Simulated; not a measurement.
# Charge state +1 of V_Ga-Bi_N in GaN (F-43m), part 2 of 2

Wanted: the geometry of V_Ga-Bi_N at charge +1 in GaN (F-43m), and the states that it brings. We take a cell of 54 host atoms with 1 site emptied and Bi put on another atom's site.

Plane-wave PAW DFT, r2SCAN; relaxation and single points of a defect supercell at fixed charge in a uniform background.

So far: Starting point; Relaxation, r2SCAN.

## Step 2: Relaxation, r2SCAN (continued)

Level of this step: plane-wave PAW DFT, r2SCAN; relaxation of all atoms of a defect supercell at fixed charge in a uniform background; PAW set soft_1.

Relaxation path:

```
step  energy less that of the first step (eV)  largest force component (eV/Å)
   1                                   0.0000                         13.6841
   2                                 -10.5090                          6.7808
   3                                 -14.0637                          4.9263
   4                                 -16.2142                          3.6299
   5                                 -17.5024                          2.5145
   6                                 -18.2498                          1.4086
   7                                 -18.6689                          0.9467
   8                                 -18.9436                          0.5662
   9                                 -19.3114                          0.5811
  10                                 -19.4404                          0.6840
  11                                 -19.4927                          0.5276
  12                                 -19.5633                          0.1280
  13                                 -19.5680                          0.0499
  14                                 -19.5693                          0.0139
```

The atoms that moved most (Å, from the sites as typed, ahead of the random displacement, the mean shift of all atoms taken out):

```
atom      dx      dy      dz  length
Bi30   1.008  -1.005   1.009   1.745
 N35   0.097   0.087   0.097   0.163
 N34  -0.085  -0.095   0.095   0.159
 N18   0.095  -0.095  -0.085   0.159
Ga29  -0.059   0.104  -0.059   0.134
Ga25  -0.101   0.058  -0.062   0.132
Ga46  -0.061   0.058  -0.101   0.131
 N24  -0.044   0.057  -0.044   0.084
```

The largest force component ends at 0.0139 eV/Å, within the tolerance of 0.02 eV/Å. The energy fell by 19.57 eV, counted from the randomly displaced start.

The atoms nearest to the centre after the run:

```
atom  distance (Å)
Bi30         0.773
Ga25         2.510
Ga29         2.511
Ga46         2.512
 N18         2.602
 N34         2.604
 N35         2.606
 N26         3.297
 N12         3.298
  N8         3.298
 N47         3.299
 N28         3.300
 N45         3.302
Ga13         3.350
Ga17         3.350
Ga31         3.351
```

## Step 3: Levels and charges at this geometry

This run also reports how far each state near the gap is spread.

File qp1.point/input.yaml:

```yaml
crystal:
  checkpoint: "../qp1.relax.run"
  host: checkpoint
total_charge: 1
basis:
  ecutwfc: 500
  xc_grid: 2
hamiltonian:
  xc: r2scan
  pseudopotentials: { kind: paw, paw: { folder: soft_1 } }
kpoints:
  mp_grid: { grid: [2, 2, 2], shift: [0.5, 0.5, 0.5] }
scf:
  occupations: { method: fixed }
  max_iter: 80
output:
  forces: true
  eigenvalues: true
  charged_corrections:
    epsilon: 6.0
    static_epsilon: 10.56
    defect_position: [0.375, 0.541667, 0.708333]
  eigenstates: { localisation: true }
  populations: true
checkpoint:
  read: "../qp1.relax.run"
  write: "../qp1.point.run"
  compress: false
  write_wavefunctions: false
  write_every: 100000
```

Run with:

```
$ dft run input.yaml --threads 4 --pin off --max-ram 15073MiB --backend cpu --events-out ev --progress --plain --runs-dir out
```

Numbers of over 12 decimals in the logs are rounded to 6 here.

Log:

```text
[...]
crystal.checkpoint: the structure is that of <dir>, a `relax` run, at its step 14: its result, under r2scan at a charge of 1 e; 53 atoms read, 0 with a starting moment; crystal.structure_sha256 for this input is
[...]
Crystal: 53 atoms, lattice volume = 614.353 Å³
Basis set: ecut = 500 eV, 15593 PW (Γ), exchange–correlation on 144×144×144 points (8 copies of the dense FFT grid, shifted against one another)
Bands: 294, of which v1, the nominal top of the filled ones, is band 241 counted from 1 (240 counted from 0)
Symmetry: 1 space group operations
[...]
k-points: 4 of 8 (time reversal used)
[...]
Stability of the state it starts from, as read at its close in the unpolarized treatment: not read negative (Ritz values of 1 − χ₀K, real part plus size of imaginary part, from 1.0 to 1.3, by its mixing steps under no symmetry)
[...]
SCF iter   1: F=—  HF=-121005.022401 eV  |F-HF|=—  |Δ(HF+E_count)|=         —  Δρ=1.56e-6  dr2=1.14e-8  dr2_τ=4.46e-10  ethr=7.49e-12  ⟨swp⟩=3.0  Hψ=2902  notcnv=0
[...]
SCF iter   2: F=-121005.022401 eV  HF=-121005.022401 eV  |F-HF|=4.57e-9  |Δ(HF+E_count)|=   8.98e-9  Δρ=1.06e-6  dr2=5.43e-9  dr2_τ=9.04e-11  ethr=2.37e-12  ⟨swp⟩=3.0  Hψ=2996  notcnv=0
SCF 1 converged in 2 iterations: F = -121005.022401 eV  dr2 = 5.43e-9
[...]
SCF converged after 2 iterations
Free energy (F): -121005.022401 eV
[...]
Internal energy: -121005.022401 eV  (E = F + TS)
E sigma→0 (E₀):  -121005.022401 eV
Fermi energy:    11.180805 eV
[...]
--- Forces (eV/Å), atoms counted from 1 ---
  atom   1  Ga     0.00027148     0.00182164     0.00210225
  atom   2  N      0.00296977     0.00071207    -0.00212812
  [... 5 atoms left out ...]
  atom   8  N      0.00273540    -0.00113665    -0.00305630
  [... 3 atoms left out ...]
  atom  12  N     -0.00151714    -0.00605433    -0.00136335
  [... 5 atoms left out ...]
  atom  18  N     -0.00401839    -0.00316037     0.00393377
  [... 6 atoms left out ...]
  atom  25  Ga     0.01092363    -0.00712252    -0.00121214
  atom  26  N     -0.00300759    -0.00194844    -0.00047624
  [... 2 atoms left out ...]
  atom  29  Ga     0.00352348     0.01384742     0.00497518
  atom  30  Bi     0.00789789     0.01058392     0.00512226
  [... 3 atoms left out ...]
  atom  34  N      0.00421122    -0.00285394    -0.00493951
  atom  35  N     -0.01051641     0.00374471    -0.01128432
  [... 10 atoms left out ...]
  atom  46  Ga    -0.00676459    -0.00380693     0.00933950
  [... 7 atoms left out ...]
  max |Σ_I F_I| component: 5.76e-4 eV/Å
--- Charged-cell corrections in eV (Makov–Payne, q = +1.000 e, ε = 6.000 of the electrons, 10.560 with the ions) ---
[...]
E_corr1          = +0.407697  (monopole, q²α_M/2εL)
  F Makov-Payne    = n/a  (the rows are of the electrons' constant alone; dft place-levels tells what screens the charge)
[...]
--- Band table (eV) ---
[...]
[... further k-points left out ...]
--- Löwdin populations: 53 sites ---
  site symbol       q [e]
     0     Ga     12.1492
     1      N      5.7976
  [... 5 atoms left out ...]
     7      N      5.7801
  [... 3 atoms left out ...]
    11      N      5.7788
  [... 5 atoms left out ...]
    17      N      5.8135
  [... 6 atoms left out ...]
    24     Ga     12.3799
    25      N      5.7791
  [... 2 atoms left out ...]
    28     Ga     12.3821
    29     Bi     13.7478
  [... 3 atoms left out ...]
    33      N      5.8135
    34      N      5.8157
  [... 10 atoms left out ...]
    45     Ga     12.3802
  [... 7 atoms left out ...]
  spilling = 0.001738 (of n_electrons = 482.000000)
```

Wall time 40 s (4 threads of Arm Neoverse V2, shared host); peak memory 4.3 GiB.

From eigenstates.tsv, first k-point; energies on the run's zero. The participation number counts the atoms that a state is spread over, of 53; bands count from 0.

```
spin  band  energy (eV)  occupation  participation  largest share on  share
both   235        8.946        2.00           37.5               N37   0.05
both   236        9.063        2.00           33.4               N16   0.05
both   237        9.069        2.00           32.7               N49   0.05
both   238        9.506        2.00           29.3                N2   0.05
both   239        9.510        2.00           28.7               N43   0.05
both   240       11.181        2.00           12.4              Bi30   0.12
both   241       12.253        0.00           22.3              Ga29   0.11
both   242       12.834        0.00           11.7              Bi30   0.14
both   243       12.920        0.00           38.7              Bi30   0.07
both   244       14.014        0.00           25.8              Bi30   0.14
both   245       14.059        0.00           32.2              Bi30   0.09
```

Under r2SCAN at the first k-point of a 2×2×2 shifted mesh, the highest filled state is spread over 12 of 53 atoms, and the lowest empty one, 1.07 eV above it, is spread over 22 of 53 atoms.

Valence electrons by atom (Löwdin), nearest atoms first, with the excess over far atoms of the same element, which can also hold differences between inequivalent host sites (the log counts sites from 0):

```
atom  distance from the centre (Å)  electrons  excess
Bi30                          0.77     13.748       -
Ga25                          2.51     12.380   0.232
Ga29                          2.51     12.382   0.234
Ga46                          2.51     12.380   0.232
 N18                          2.60      5.814   0.016
 N34                          2.60      5.814   0.016
 N35                          2.61      5.816   0.018
 N26                          3.30      5.779  -0.019
```

From the caveats of place-levels on the r2SCAN run of this state at a 2×2×2 shifted mesh, each cut to its opening words:

- charge +1: it parts from the run at its places by a charge that spreads by about 1.4 Å along one vector (1.3 Å or more is wide), by its potential at epsilon 6, taken for [...]
- charge +1: the far atoms show a dipole or second moment of the defect's charge, for which the correction takes or leaves out 0.118 eV: further moments aren't read, and [...]
- charge +1: its displacements don't fall off away from the defect: farther atoms stand 0.02 Å off the host's places

## Step 4: Results

```json
{
 "charge": "+1",
 "total moment": "none, the run has no spin polarisation",
 "energy gained in the first finished relaxation of this state as set up": "19.57 eV, from the randomly displaced start",
 "largest displacement from the ideal sites": "1.74 Å",
 "atoms nearest to the centre": "Bi 0.77, Ga 2.51, Ga 2.51, Ga 2.51, N 2.60, N 2.60, N 2.61 Å",
 "highest filled state at the first k-point": "spread over 12 of 53 atoms",
 "lowest empty state at the first k-point": "1.07 eV above it, spread over 22 of 53 atoms"
}
```

At charge +1 the cell relaxes by 19.57 eV from its start (a figure that depends in part on that start) in its first finished relaxation; after the last one (r2SCAN) atoms stand up to 1.74 Å from the ideal sites; at the first k-point the highest filled state is spread over 12 of 53 atoms and the lowest empty one lies 1.07 eV above it. place-levels (r2SCAN) holds charge +1 at 0 μB (lowest) and 2 μB (0.60 eV over the lowest), and puts (+1/0) at 2.11 eV above the valence top, with a gap of 2.17 eV. The energy fell by 19.569 eV from the randomly displaced start; against the sites as typed, Bi30 ends farthest off, by 1.74 Å, once the mean shift is taken out. Against a neutral run at the same places, place-levels reads the difference in charge as wide (1.37 Å where it is widest against the cell, wide from 1.35 Å); the carrier so read can be that of either run. Limits: r2SCAN makes the gap too small and tends to spread out bound carriers; spin–orbit coupling, which can matter with heavy atoms, is left out.

[Logs are printed without paths, hosts, clocks, repeated set-up lines and the standing remarks that a program may print on its own settings, such as how far it seeks lower states.]

[Hosts, paths, dates, database ids (printed as entryN), source tags and the programs' standing remarks are cut or masked in the printed files.]

[A defect's name tells the site on which it was built; relaxed atoms can leave that site.]

[For some hosts the program warned that the k-mesh of the response run may be too coarse for force constants and the static dielectric constant; such warnings are not shown here.]
